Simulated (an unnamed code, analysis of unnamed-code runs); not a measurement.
# AlN (P6_3mc): V_N, q = +2, part 2 of 2

One charge state (+2) of a vacancy in AlN (P6_3mc), run in a cell of 72 host atoms with 1 N taken out.

unnamed code; plane-wave PAW DFT, PBE; relaxation and single points of a defect supercell at fixed charge in a uniform background.

So far: Set-up; Geometry, PBE.

### Step 2. Geometry, PBE (continued)

Level of this step: plane-wave PAW DFT, PBE; relaxation of all atoms of a defect supercell at fixed charge in a uniform background; PAW set soft_1 (unnamed code).

Step by step:

```
step  energy less that of the first step (eV)  largest force component (eV/Å)
   1                                   0.0000                          1.8628
   2                                  -1.4444                          1.0684
   3                                  -2.1019                          0.4951
   4                                  -2.3414                          1.2002
   5                                  -2.5613                          0.2838
   6                                  -2.6061                          0.1448
   7                                  -2.6154                          0.0784
   8                                  -2.6210                          0.0406
   9                                  -2.6213                          0.0102
  10                                  -2.6213                          0.0003
```

The atoms that moved most (Å, from the sites as typed, ahead of the random displacement, the mean shift of all atoms taken out):

```
atom      dx      dy      dz  length
Al33   0.000   0.000  -0.447   0.447
Al34  -0.157   0.091   0.079   0.198
Al26   0.000  -0.181   0.079   0.198
Al57   0.157   0.091   0.079   0.198
 N38   0.000   0.000   0.075   0.075
Al30   0.000  -0.049  -0.039   0.062
Al37  -0.042   0.024  -0.039   0.062
Al61   0.042   0.024  -0.039   0.062
```

The largest force component ends at 0.0003 eV/Å, within the tolerance of 0.01 eV/Å. The energy fell by 2.62 eV, counted from the randomly displaced start.

The atoms nearest to the centre after the run:

```
atom  distance (Å)
Al26         2.094
Al57         2.099
Al34         2.107
Al33         2.358
 N28         3.103
 N32         3.106
 N59         3.106
 N63         3.109
 N35         3.111
 N39         3.114
 N27         3.116
 N58         3.119
  N3         3.121
 N66         3.127
 N11         3.128
 N42         3.131
```

### Step 3. Single point

Defect states can disperse in a cell of this size, so the energy is taken again at a 2×2×2 shifted mesh, on the relaxed structure. This run also reports how far each state near the gap is spread, and the spin density at the nuclei.

The sampling is now a 2×2×2 shifted mesh.

qp2_M1.point/input.yaml reads:

```yaml
crystal:
  checkpoint: "../qp2_M1.relax_smeared.run"
  host: checkpoint
total_charge: 2
basis:
  ecutwfc: 420
  xc_grid: 2
hamiltonian:
  xc: pbe
  pseudopotentials: { kind: paw, paw: { folder: soft_1 } }
kpoints:
  mp_grid: { grid: [2, 2, 2], shift: [0.5, 0.5, 0.5] }
magnetization:
  spin_polarized: true
  initial_magnetization: 1
  spin_locking: { lock_magnetization: hard }
scf:
  occupations: { method: fermi_dirac, width: 0.01 }
  max_iter: 60
output:
  forces: true
  eigenvalues: true
  charged_corrections:
    epsilon: [4.49, 4.49, 4.72]
    static_epsilon: [8.15, 8.15, 9.65]
    defect_position: [0.555556, 0.444444, 0.440382]
  eigenstates: { localisation: true }
  populations: true
  efg: {}
  band_densities: [{ bands: [v1, v1] }, { bands: [c1, c1] }]
  write_density: true
  write_potential: true
  volumetric_format: npy
  elf: true
checkpoint:
  read: "../qp2_M1.relax_smeared.run"
  write: "../qp2_M1.point.run"
  compress: false
  write_wavefunctions: false
  write_every: 100000
```

Run with:

```bash
> dft run input.yaml --threads 4 --pin off --max-ram 7536MiB --backend cpu --events-out ev --progress --plain --runs-dir out
```

Numbers of over 12 decimals in the logs are rounded to 6 here.

What it wrote:

```text
[...]
Warning: the atoms were moved onto the symmetric positions of the space group found under crystal.symmetry.tolerance 1.0e-5 (fractional; [...]
Warning: crystal.symmetry: narrowed to the stabiliser of the k-point mesh — unitary ops 6 → 2; [...]
Warning: checkpoint.read: the run can stay near the saved state's solution: 1 site(s) moved relative to the saved geometry (max |Δs| = 1.094e-6 fractional); [...]
crystal.checkpoint: the structure is that of <dir>, a `relax` run, at its step 10: its result, under pbe at a charge of 2 e; 71 atoms read, 0 with a starting moment; crystal.structure_sha256 for this input is
[...]
Crystal: 71 atoms, lattice volume = 766.132 Å³
Basis set: ecut = 420 eV, 14913 PW (Γ), exchange–correlation on 128×128×144 points (8 copies of the dense FFT grid, shifted against one another)
Bands: 212, of which v1, the nominal top of the filled ones, is band 141 counted from 1 (140 counted from 0)
Symmetry: 2 space group operations
k-points: 3 of 8 (time reversal used)
[...]
Starting moments: Σ|m| = 1 μB on 71 of 71 sites; this step starts from the density that it was given
[...]
iter 1 solved again at ethr=3.59e-5 eV; its pass at ethr=3.10e-3 eV (dr2=1.01e-1 eV) is discarded
[...]
SCF iter   9: F=-32901.536821 eV  HF=-32901.536821 eV  |F-HF|=2.47e-10  |Δ(HF+E_count)|=   9.43e-9  Δρ=1.61e-7 (↑1.45e-7 ↓1.61e-7)  dr2=7.79e-10  dr2_m=1.31e-11  M=1.000 μB ∫|m|=1.041 μB  ethr=4.29e-12  ⟨swp⟩=6.2  Hψ=5110  notcnv=0
SCF 1 converged in 9 iterations: F = -32901.536821 eV  dr2 = 7.79e-10
[...]
SCF converged after 9 iterations
Stability checked in part: among states of this total moment the steps that led to this state did not find it unstable. No probe was made; neither looks for a lower state of another moment (fixed_total_moment; see scf.lower_state_search)
Magnetization: 1.0000 μB (141.0000 up, 140.0000 down)
Absolute magnetization: 1.0427 μB (∫|ρ↑−ρ↓|, with the PAW one-centre terms)
[...]
Per-site moments (μB) at R_I (Å): [(-3.2833283412707516e-5, 0.778276), (6.95248296907479e-5, 0.780793), (0.016651, 0.763079), [... 68 left out ...]
Free energy (F): -32901.536821 eV
[...]
Internal energy: -32901.536821 eV  (E = F + TS)
E sigma→0 (E₀):  -32901.536821 eV
Fermi energy:    7.929048 (↑ 9.112465, ↓ 7.505041) eV
[...]
--- Forces (eV/Å), atoms counted from 1 ---
  atom   1  Al     0.01479123     0.01425963     0.07738469
  atom   2  Al     0.01519199     0.00948429     0.06044154
  [... 23 atoms left out ...]
  atom  26  Al    -0.00040831     0.10044071     0.02632254
  [... 1 atom left out ...]
  atom  28  N     -0.00086754    -0.05755128    -0.01741182
  [... 3 atoms left out ...]
  atom  32  N     -0.00135504    -0.02514430    -0.06320703
  atom  33  Al     0.00114398    -0.00066048     0.11321576
  atom  34  Al     0.08645156    -0.04991283     0.02530630
  atom  35  N     -0.05259451     0.03036545    -0.01718659
  [... 3 atoms left out ...]
  atom  39  N     -0.02428923     0.01402340    -0.06315664
  [... 17 atoms left out ...]
  atom  57  Al    -0.08718836    -0.04986675     0.02632254
  [... 1 atom left out ...]
  atom  59  N      0.04940711     0.02952695    -0.01741182
  [... 3 atoms left out ...]
  atom  63  N      0.02109808     0.01374565    -0.06320703
  [... 8 atoms left out ...]
  max |Σ_I F_I| component: 1.23e-4 eV/Å
--- PAW observables at the nuclei: V_zz in 10²¹ V/m², potentials from the cell's mean, atoms counted from 1 ---
  [... 50 lines on atoms farther from the defect left out ...]
  atom  26  Al V_zz =    +7.162727   η = 0.1209   by run symmetry: allowed
            electrostatic potential = -1230.127560 V   contact ρ = 10127.894592 e/Å³   contact ρ_s (e/Å³): all electrons +0.267378, valence +0.275363
  [... 2 lines on atoms farther from the defect left out ...]
  atom  28  N  V_zz =    -0.607370   η = 0.9793   by run symmetry: allowed
[...]
atom  32  N  V_zz =    +0.834735   η = 0.5565   by run symmetry: allowed
[...]
atom  33  Al V_zz =    +8.637949   η = 0.0012   by run symmetry: allowed
[...]
atom  34  Al V_zz =    +7.156567   η = 0.1226   by run symmetry: allowed
[...]
atom  35  N  V_zz =    -0.618743   η = 0.9538   by run symmetry: allowed
[...]
atom  39  N  V_zz =    +0.835635   η = 0.5844   by run symmetry: allowed
[...]
atom  57  Al V_zz =    +7.162727   η = 0.1209   by run symmetry: allowed
[...]
atom  59  N  V_zz =    -0.607370   η = 0.9793   by run symmetry: allowed
[...]
atom  63  N  V_zz =    +0.834735   η = 0.5565   by run symmetry: allowed
[...]
F Makov-Payne    = n/a  (the rows are of the electrons' constant alone; dft place-levels tells what screens the charge)
[...]
--- Band table (eV; the first three rows and the last of 6) ---
[...]
[... further k-points left out ...]
--- Löwdin populations: 71 sites ---
  site symbol       q [e]    m [muB]
     0     Al      1.8991    -0.0010
     1     Al      1.9008    -0.0013
  [... 23 atoms left out ...]
    25     Al      1.9923     0.1832
  [... 1 atom left out ...]
    27      N      6.0005     0.0179
  [... 3 atoms left out ...]
    31      N      5.9869     0.0336
    32     Al      1.9272     0.0675
    33     Al      1.9925     0.1838
    34      N      6.0006     0.0180
  [... 3 atoms left out ...]
    38      N      5.9869     0.0337
  [... 17 atoms left out ...]
    56     Al      1.9923     0.1832
  [... 1 atom left out ...]
    58      N      6.0005     0.0179
  [... 3 atoms left out ...]
    62      N      5.9869     0.0336
  [... 8 atoms left out ...]
  spilling = 0.007640 (of n_electrons = 281.000000)
--- Band densities, each state counted as filled ---
  window                                       electrons  max residual (eV)  cut levels
  bands: [v1, v1]                    1.000000 + 1.000000             4.8e-4           0
  bands: [c1, c1]                    1.000000 + 1.000000             2.2e-4           0
```

It took 84 s on 4 threads of Arm Neoverse V2, shared host; peak memory 3.3 GiB.

Under PBE at a 2×2×2 shifted mesh the largest force component on this structure is 0.11 eV/Å, so it isn't at rest in these settings.

From eigenstates.tsv, first k-point; energies on the run's zero. The participation number counts the atoms that a state is spread over, of 71; bands count from 0.

```
spin  band  energy (eV)  occupation  participation  largest share on  share
down   134        6.257        1.00           37.0                N7   0.05
down   135        6.265        1.00           35.7               N62   0.06
down   136        6.382        1.00           42.7               N38   0.04
down   137        6.458        1.00           35.0               N23   0.07
down   138        6.532        1.00           35.5               N23   0.05
down   139        6.619        1.00           37.2               N50   0.05
down   140        8.545        0.00           10.7              Al34   0.16
down   141       11.235        0.00           11.8              Al57   0.19
down   142       11.436        0.00           18.0              Al26   0.11
down   143       11.468        0.00           15.9              Al34   0.16
down   144       11.926        0.00           51.3              Al34   0.04
  up   135        6.258        1.00           35.2               N62   0.06
  up   136        6.369        1.00           43.0               N38   0.04
  up   137        6.453        1.00           34.5               N23   0.07
  up   138        6.526        1.00           35.4               N23   0.05
  up   139        6.611        1.00           36.7               N50   0.05
  up   140        7.476        1.00           12.1              Al34   0.15
  up   141       10.748        0.00            9.1              Al57   0.22
  up   142       10.955        0.00            9.0              Al34   0.25
  up   143       11.123        0.00           11.5              Al33   0.25
  up   144       11.907        0.00           49.9              Al34   0.04
  up   145       12.123        0.00           63.9              Al36   0.03
```

Under PBE at the first k-point of a 2×2×2 shifted mesh, the highest filled state is spin up, spread over 12 of 71 atoms, and the lowest empty one, 1.07 eV above it, is spin down, spread over 11 of 71 atoms.

Löwdin populations of the atoms near the centre, and their excess over far atoms of the same element, which can also hold differences between inequivalent host sites (the log counts sites from 0):

```
atom  distance from the centre (Å)  electrons  excess
Al26                          2.09      1.992   0.084
Al57                          2.10      1.992   0.084
Al34                          2.11      1.993   0.084
Al33                          2.36      1.927   0.019
 N28                          3.10      6.001   0.000
 N32                          3.11      5.987  -0.014
 N59                          3.11      6.001   0.000
 N63                          3.11      5.987  -0.014
```

The atoms' spheres hold 0.28 of the 1 μB, none over 0.03 μB.

Isotropic hyperfine couplings from the contact spin densities (Fermi contact term with core polarisation, no dipolar part), the largest:

```
atom  isotope  distance from the centre (Å)  contact spin density (e/Å³)  A (MHz)
Al34     27Al                          2.11                        0.276     47.7
Al26     27Al                          2.09                        0.267     46.2
Al57     27Al                          2.10                        0.267     46.2
Al10     27Al                          4.82                       0.0678     11.7
Al41     27Al                          4.81                       0.0678     11.7
Al36     27Al                          3.14                       0.0670     11.6
Al18     27Al                          4.82                       0.0605     10.5
Al33     27Al                          2.36                      -0.0289     -5.0
 N39      14N                          3.11                       0.0737      3.5
 N32      14N                          3.11                       0.0733      3.5
```

Spin density in the ac plane at fractional y = 0.444, through the centre, with atoms of Al and N within 0.45 Å of it.

Ten even steps from '_' (-0.001 e/Å³) to '@' (0.074 e/Å³), each cell a mean:
```
____________________________________________________
____________________________________________________
____________________________________________________
____________________________________________________
____________________________________________________
____________________________________________________
____________________________________________________
____________________________________________________
____________________________________________________
________________________..........__________________
____________________..::--========--..______________
____________________::++##%%%%%%##++--..____________
________....::::____::**%%@@@@@@%%##==..__..--......
________::::--::____::==**%%%%%%##++--..__..==::::..
____________________..::==++****++--..______..______
______________________..::--====--..________________
________________________..::::::..__________________
____________________________..______________________
____________________________________________________
____________________________________________________
____________________________________________________
____________________________________________________
____________________________________________________
____________________________________________________
```
Columns run along a (9.4 Å), rows up along c (10.0 Å). Atoms in or near the plane, at fractional coordinates: Al at (0.22, 0.25), N at (0.22, 0.44), Al at (0.22, 0.75), N at (0.22, 0.94), Al at (0.56, 0.21), Al at (0.56, 0.75), N at (0.56, 0.95), Al at (0.89, 0.25), N at (0.89, 0.44), Al at (0.89, 0.75), N at (0.89, 0.94).

ELF in the ac plane at fractional y = 0.444, through the centre, with atoms of Al and N within 0.45 Å of it. It is the smooth field of the valence electrons, not physical close to the nuclei.

Values, 13 rows by 16 columns, each cell a mean:
```
0.45 0.39 0.80 0.39 0.69 0.64 0.26 0.74 0.55 0.49 0.77 0.29 0.59 0.74 0.35 0.80
0.23 0.20 0.67 0.80 0.77 0.39 0.13 0.48 0.79 0.80 0.53 0.14 0.34 0.75 0.80 0.71
0.28 0.28 0.22 0.28 0.23 0.26 0.30 0.25 0.21 0.22 0.23 0.30 0.27 0.22 0.28 0.21
0.71 0.71 0.42 0.07 0.19 0.67 0.71 0.60 0.11 0.09 0.56 0.71 0.68 0.25 0.07 0.36
0.55 0.57 0.33 0.10 0.19 0.47 0.58 0.44 0.17 0.14 0.41 0.57 0.50 0.22 0.09 0.29
0.21 0.21 0.23 0.30 0.28 0.22 0.28 0.31 0.29 0.29 0.30 0.29 0.22 0.27 0.30 0.24
0.39 0.34 0.76 0.64 0.74 0.64 0.37 0.63 0.82 0.82 0.66 0.37 0.61 0.76 0.62 0.77
0.36 0.31 0.75 0.52 0.70 0.62 0.29 0.50 0.78 0.79 0.54 0.28 0.58 0.73 0.49 0.76
0.15 0.14 0.42 0.69 0.59 0.24 0.12 0.21 0.38 0.39 0.23 0.13 0.21 0.56 0.70 0.46
0.56 0.57 0.27 0.08 0.10 0.48 0.55 0.50 0.13 0.11 0.46 0.56 0.50 0.13 0.09 0.22
0.68 0.69 0.46 0.07 0.24 0.64 0.69 0.58 0.10 0.10 0.53 0.70 0.66 0.29 0.06 0.40
0.35 0.37 0.18 0.10 0.12 0.28 0.39 0.29 0.19 0.19 0.27 0.39 0.30 0.13 0.10 0.16
0.25 0.22 0.54 0.63 0.59 0.36 0.16 0.47 0.66 0.67 0.51 0.18 0.32 0.58 0.63 0.56
```
Columns run along a (9.4 Å), rows up along c (10.0 Å). Atoms in or near the plane, at fractional coordinates: Al at (0.22, 0.25), N at (0.22, 0.44), Al at (0.22, 0.75), N at (0.22, 0.94), Al at (0.56, 0.21), Al at (0.56, 0.75), N at (0.56, 0.95), Al at (0.89, 0.25), N at (0.89, 0.44), Al at (0.89, 0.75), N at (0.89, 0.94).

Valence density in the ac plane at fractional y = 0.444, through the centre, with atoms of Al and N within 0.45 Å of it. It is the smooth field of the valence electrons, not physical close to the nuclei.

Ten even steps from '_' (0.1 e/Å³) to '@' (3.4 e/Å³), each cell a mean:
```
______..==%%%%==..______::**@@%%--..____..--##@@**::
______..++@@@@++..______::**@@%%--..______--%%@@##::
________::++++::________..::==--..________..==++--..
__________......____________....____________......__
____________________________________________________
____________________________________________________
......____________......____________....____________
......____________......____________....____________
____________________________________________________
____________________________________________________
____________________________________________________
________..----..__________________________..::--::..
______..==%%%%++..______________________..--##%%**::
______..==@@@@++..________________________--%%@@##::
________::++++::__________________________..==++--..
__________......____________________________......__
____________________________________________________
____________________________________________________
......____________......____________....____________
......____________......____________....____________
____________________________________________________
____________________________________________________
____________________________________________________
________..::::..________..::==--..________..::--::..
```
Columns run along a (9.4 Å), rows up along c (10.0 Å). Atoms in or near the plane, at fractional coordinates: Al at (0.22, 0.25), N at (0.22, 0.44), Al at (0.22, 0.75), N at (0.22, 0.94), Al at (0.56, 0.21), Al at (0.56, 0.75), N at (0.56, 0.95), Al at (0.89, 0.25), N at (0.89, 0.44), Al at (0.89, 0.75), N at (0.89, 0.94).

From the caveats of place-levels on the PBE run of this state at a 2×2×2 shifted mesh, each cut to its opening words:

- charge +2 (1 μB): it parts from the run at its places by a charge that spreads by about 1.6 Å along one vector (1.4 Å or more is wide), by its potential at epsilon [4.49, 4.49, [...]

### Step 4. Outcome

```
charge                                                                 : +2
total moment                                                           : 1.00 μB, locked in the input
energy gained in the first finished relaxation of this state as set up : 2.62 eV, from the randomly displaced start
largest displacement from the ideal sites                              : 0.45 Å
atoms nearest to the centre                                            : Al 2.09, Al 2.10, Al 2.11, Al 2.36, N 3.10, N 3.11, N 3.11, N 3.11, N 3.11, N 3.11, N 3.12, N 3.12, N 3.12, N 3.13 Å
correction by place-levels, image charge and alignment (PBE)           : 0.70 eV
highest filled state at the first k-point                              : spin up, spread over 12 of 71 atoms
lowest empty state at the first k-point                                : 1.07 eV above it, spin down, spread over 11 of 71 atoms
largest contact hyperfine coupling                                     : 48 MHz (27Al, Al34)
```

In words: At charge +2 the cell relaxes by 2.62 eV from its start (a figure that depends in part on that start) in its first finished relaxation; after the last one (PBE) atoms stand up to 0.45 Å from the ideal sites; at the first k-point the highest filled state is spread over 12 of 71 atoms and the lowest empty one lies 1.07 eV above it. place-levels (PBE) holds charge +2 at 1 μB, and puts (+2/+1) at 0.09 eV above the valence top, with a gap of 4.02 eV. The energy fell by 2.621 eV from the randomly displaced start; against the sites as typed, Al33 ends farthest off, by 0.45 Å, once the mean shift is taken out. Against a neutral run at the same places, place-levels reads the difference in charge as wide (1.58 Å where it is widest against the cell, wide from 1.41 Å); the carrier so read can be that of either run. Keep in mind: PBE makes the gap too small and tends to spread out bound carriers; force components of up to 0.11 eV/Å remain in a run at the final settings.

[Logs are printed without paths, hosts, clocks, repeated set-up lines and the standing remarks that a program may print on its own settings, such as how far it seeks lower states.]

[Hosts, paths, dates, database ids (printed as entryN), source tags and the programs' standing remarks are cut or masked in the printed files.]

[A defect's name tells the site on which it was built; relaxed atoms can leave that site.]

[For some hosts the program warned that the k-mesh of the response run may be too coarse for force constants and the static dielectric constant; such warnings are not shown here.]
